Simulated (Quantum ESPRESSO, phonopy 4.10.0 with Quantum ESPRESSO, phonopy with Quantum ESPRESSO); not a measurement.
# KBr (Pm-3m): two roads to the force constants, part 2 of 2

Do displaced supercells give the phonons of KBr (Pm-3m) that linear response gives?

Quantum ESPRESSO 7.5; DFT LDA, scalar-relativistic, plane waves, JTH PAW pseudopotentials.

So far. Step 11 (Modes along a direction of q (1 0 0)): The field moves one mode, from 106 to 163 cm⁻¹; the others stay. Step 13 (A changed mass): The top of the path falls from 163 to 133 cm⁻¹, a ratio of 0.82; a mode of that atom alone would give 0.71. The relaxed cell has a = 3.833 Å (conventional setting).

## (16) Force constants by phonopy

Forces over shifts give the constants, and symmetry fills in the rest; only wavevectors that fit the supercell are exact.

This step: DFT LDA, scalar-relativistic, plane waves, JTH PAW pseudopotentials (phonopy 4.10.0 with Quantum ESPRESSO 7.5).

Contents of phonons.py:

```python
import numpy as np
from ase.io import read
from phonopy import Phonopy
from phonopy.structure.atoms import PhonopyAtoms

cell = PhonopyAtoms(symbols=['K', 'Br'],
                    cell=[[3.83269565, 0.0, 0.0], [0.0, 3.83269565, 0.0], [0.0, 0.0, 3.83269565]],
                    scaled_positions=[[0.0, 0.0, 0.0], [0.5, 0.5, 0.5]])
ph = Phonopy(cell, supercell_matrix=np.diag([2, 2, 2]), primitive_matrix=np.eye(3))
ph.generate_displacements(distance=0.03)
n = len(ph.supercells_with_displacements)
print('displaced supercells:', n, 'of', len(ph.supercell), 'atoms')
forces = np.array([read(f'disp-{i + 1:03d}.out', format='espresso-out').get_forces() for i in range(n)])
ph.forces = forces - forces.mean(axis=1, keepdims=True)
ph.produce_force_constants()
ph.symmetrize_force_constants()
ph.run_mesh([2, 2, 2], is_gamma_center=True)
m = ph.get_mesh_dict()
for q, w, f in zip(m['qpoints'], m['weights'], m['frequencies']):
    print('q', np.round(q, 4), 'weight', w, 'THz', np.round(f, 3))
ph.run_mesh([15, 15, 15], is_gamma_center=True)
ph.run_thermal_properties(temperatures=[100, 300, 600, 900], cutoff_frequency=0.05)
for t, F, S, C in zip(*ph.thermal_properties.thermal_properties):
    print(f'T {t:.0f} K  F {F:.3f} kJ/mol  S {S:.3f} J/K/mol  Cv {C:.3f} J/K/mol')
```

Run with:

```console
python phonons.py
```

Read from the output:

* mean frequency: 93.3 cm⁻¹
* Debye temperature (second moment): 182 K
* logarithmic mean frequency: 87.9 cm⁻¹
* lowest mode on the q mesh (acoustic ones at the zone centre apart): 49.25 cm⁻¹
* zero-point energy per atom: 17.34 meV
* vibrational entropy at 300 K: 46.73 J/(mol atoms K)

No LO-TO term; unit eigenvectors of the mass-weighted matrix. The modes at Γ (shares of kinetic energy by element, %):

```tsv
mode	frequency (cm⁻¹)	symmetry	K %	Br %
1	0.0	T1u	33	67
2	0.0	T1u	33	67
3	0.0	T1u	33	67
4	106.3	T1u	67	33
5	106.3	T1u	67	33
6	106.3	T1u	67	33
```

Frequencies (cm⁻¹) at each irreducible wavevector; negative means imaginary. Frequencies by wavevector:

```tsv
q (fractions)	star	mode 1	mode 2	mode 3	mode 4	mode 5	mode 6
0 0 0	1	0	0	0	106.3	106.3	106.3
-0.5 0 0	3	57.79	57.79	81.53	81.53	110.5	157
-0.5 -0.5 0	3	49.25	76.27	85.4	85.4	130.3	130.3
-0.5 -0.5 -0.5	1	96.28	96.28	96.28	117.7	117.7	117.7
```

Phonopy, LO-TO term from ph.x's tensors. Phonon branches along the path, in cm⁻¹:

```tsv
point	branch 1	branch 2	branch 3	branch 4	branch 5	branch 6
Γ	0	0	0	106	106	163
halfway	34	34	74	97	97	162
X	58	58	82	82	110	157
halfway	54	79	79	92	115	141
M	49	76	85	85	130	130
halfway	42	60	88	90	122	138
Γ	0	0	0	106	106	163
halfway	65	65	91	113	113	124
R	96	96	96	118	118	118
halfway	77	77	88	98	115	132
X	58	58	82	82	110	157
jump to R	96	96	96	118	118	118
halfway	77	89	89	99	125	125
M	49	76	85	85	130	130
```

Phonopy on the run's constants, 15x15x15 mesh, Gaussian sigma 2.0 cm-1. Table of phonon density of states by wavenumber; read off at these points; values in 1/cm⁻¹/cell:

```tsv
wavenumber (cm⁻¹)	Br	K
-5.0	2.5e-6	2.5e-6
0.0	1.1e-4	6.0e-5
5.0	6.9e-5	3.5e-5
10.0	6.1e-4	3.0e-4
15.0	7.0e-4	3.3e-4
20.0	0.00245	0.00114
25.0	0.00396	0.00178
30.0	0.00519	0.00222
35.0	0.00776	0.00312
40.0	0.0117	0.00433
45.0	0.0178	0.00556
50.0	0.0342	0.00627
53.8	0.0482	0.00679
55.0	0.0463	0.00680
60.0	0.0427	0.00541
65.0	0.0303	0.00526
69.1	0.0392	0.006
70.0	0.0377	0.00547
75.0	0.0294	0.00907
80.0	0.0406	0.0337
85.0	0.0507	0.0504
88.0	0.0637	0.0540
90.0	0.0757	0.0528
91.5	0.0774	0.0503
95.0	0.0544	0.0404
100.0	0.0148	0.0292
105.0	0.0154	0.0289
109.2	0.0219	0.0334
110.0	0.0217	0.0335
115.0	0.0140	0.0362
120.0	0.0117	0.0447
123.4	0.0109	0.0491
125.0	0.00999	0.0485
130.0	0.00738	0.0425
135.0	0.00255	0.0262
140.0	0.00188	0.0186
145.0	0.00226	0.0191
150.0	0.00267	0.0174
155.0	0.00229	0.0130
160.0	0.0022	0.00722
165.0	2.4e-4	5.9e-4
170.0	0	0
```

Harmonic thermodynamic functions per atom, summed over the density of states scaled to three modes an atom; melting is ignored. Thermodynamic functions:

```tsv
T (K)	F_vib (meV/atom)	S (J/mol-atom/K)	C_V (J/mol-atom/K)
0	17.34	0	0
50	15.94	8.394	14.29
100	8.14	21.03	21.31
200	-22.66	36.9	23.95
300	-66.33	46.73	24.49
400	-118.6	53.81	24.69
500	-177.3	59.33	24.78
600	-241.2	63.85	24.83
700	-309.4	67.68	24.86
800	-381.4	71	24.88
900	-456.5	73.93	24.89
1000	-534.5	76.56	24.9
```

The path and the densities of states were interpolated afterwards from the same force constants, with ph.x's ε∞ and Born charges for the LO-TO term.

## (17) The two compared: QE ph.x and QE displaced cells

Worked out from the results:

| Quantity | Value |
| --- | --- |
| root-mean-square difference | 0.09 cm⁻¹ |
| largest difference | 0.2 cm⁻¹ |
| root-mean-square difference on the path | 0.1 cm⁻¹ |
| largest difference on the path | 0.2 cm⁻¹ |

The 12 of 21 modes that differ most. Frequencies side by side:

```tsv
q (reciprocal lattice)	mode	QE ph.x (cm⁻¹)	QE displaced cells (cm⁻¹)
0 0 -0.5	3	81.49	81.53
0 0 -0.5	4	81.49	81.53
0 0 -0.5	5	110.6	110.5
0 -0.5 -0.5	1	49.35	49.25
0 -0.5 -0.5	2	76.23	76.27
0 -0.5 -0.5	3	85.53	85.4
0 -0.5 -0.5	4	85.53	85.4
0 -0.5 -0.5	5	130.3	130.3
0 -0.5 -0.5	6	130.3	130.3
-0.5 -0.5 -0.5	1	96.48	96.28
-0.5 -0.5 -0.5	2	96.48	96.28
-0.5 -0.5 -0.5	3	96.48	96.28
```

The two runs side by side. Further quantities:

```tsv
quantity	QE ph.x	QE displaced cells
CPU time (s, shared host)	400	240
```

The interpolated bands of the two lie on top of each other.

At the solved wavevectors the largest difference (acoustic modes at Γ apart) is 0.1 % of the highest mode.

## (18) Outcome

| Property | Result |
| --- | --- |
| space group after relaxation | Pm-3m |
| volume per atom | 28.2 Å³ |
| gap on the k-mesh | 4.01 eV |
| highest optical zone-centre mode (no LO-TO term) | 106.3 cm⁻¹ |
| highest mode moved by the LO-TO term | 162.8 cm⁻¹ |
| mean high-frequency dielectric constant | 3.15 |
| largest Born charge in size (third of the trace) | 1.20 e |
| mean static dielectric constant | 7.39 |
| q mesh | 2×2×2 |
| lowest mode on the q mesh (acoustic ones at the zone centre apart) | 49.4 cm⁻¹ |
| zero-point energy per atom | 17.4 meV |
| heat capacity at 300 K | 24.5 J/(mol atoms K) |
| vibrational entropy at 300 K | 46.7 J/(mol atoms K) |
| imaginary modes on the q mesh | none |

QE ph.x and QE displaced cells agree to 0.20 cm⁻¹ (0.1 % of the highest mode compared) on all solved modes but the acoustic ones at Γ, without the LO-TO term. KBr (Pm-3m) is dynamically stable on the 2×2×2 mesh; its spectrum reaches 163 cm⁻¹. At the LDA level the optical modes of KBr (Pm-3m) at the zone centre (no LO-TO term) lie at 106 cm⁻¹. Along the directions run, the highest mode that the macroscopic field moves lies at 163 cm⁻¹. Lattice motion raises the mean dielectric constant from 3.147 to 7.390. The Born charge of Br is -1.203 e against a formal charge of -1, somewhat above it. The Lyddane-Sachs-Teller relation holds: (ωLO/ωTO)² is 2.35 and ε₀/ε∞ is 2.35. These are harmonic frequencies at zero temperature: anharmonic shifts and linewidths and thermal expansion are left out. The q mesh stands for a supercell only 7.7 Å across, so branches between the solved wavevectors are rough. The structure comes from a database and need not be the phase that is stable at ambient conditions.

Measured cost of this study's runs, whether or not they are used above (LDA, KBr, cutoff 40 Ry), on shared hosts:

| program | run | atoms | k-mesh | q-mesh | supercell | hardware | runs | wall time |
| --- | --- | --- | --- | --- | --- | --- | --- | --- |
| Quantum ESPRESSO's pw.x | SCF | 2 | 4×4×4 | – | – | 4 MPI ranks of Intel Xeon 6975P-C (Granite Rapids) | 1 | 2.7 s |
| Quantum ESPRESSO's pw.x | cell relaxation | 2 | 6×6×6 | – | – | 4 MPI ranks of Intel Xeon 6975P-C (Granite Rapids) | 1 | 19 s |
| Quantum ESPRESSO's pw.x | SCF | 2 | 6×6×6 | – | – | 4 MPI ranks of Intel Xeon 6975P-C (Granite Rapids) | 1 | 4.1 s |
| Quantum ESPRESSO's ph.x | phonons by linear response | 2 | 6×6×6 | 2×2×2 | – | 4 MPI ranks of Intel Xeon 6975P-C (Granite Rapids) | 1 | 97 s |
| Quantum ESPRESSO's q2r.x | real-space force constants | 2 | 6×6×6 | 2×2×2 | – | 1 thread of Intel Xeon 6975P-C (Granite Rapids) | 1 | 0.69 s |
| Quantum ESPRESSO's matdyn.x | phonon dispersion | 2 | 6×6×6 | 2×2×2 | – | 1 thread of Intel Xeon 6975P-C (Granite Rapids) | 3 | 0.69 to 0.7 s each |
| Quantum ESPRESSO's matdyn.x | phonon density of states | 2 | 6×6×6 | 2×2×2 | – | 1 thread of Intel Xeon 6975P-C (Granite Rapids) | 1 | 1.3 s |
| Quantum ESPRESSO's dynmat.x | zone-centre modes, IR and Raman | 2 | 6×6×6 | – | – | 1 thread of Intel Xeon 6975P-C (Granite Rapids) | 2 | 0.66 s each |
| Quantum ESPRESSO's pw.x | SCF | 16 in the unit cell | 3×3×3 | – | 2×2×2 | 1 thread of Intel Xeon 6975P-C (Granite Rapids) | 2 | 2 min each |

Each time is that of one step. Some steps read the files of earlier runs, which need not all be listed here.

[Host names and launcher messages were left out of these logs when they were recorded.]

[Logs are printed without paths, hosts, clocks, repeated set-up lines and the standing remarks that a program may print on its own settings, such as how far it seeks lower states.]

[Hosts, paths, dates, database ids (printed as entryN), source tags and the programs' standing remarks are cut or masked in the printed files.]
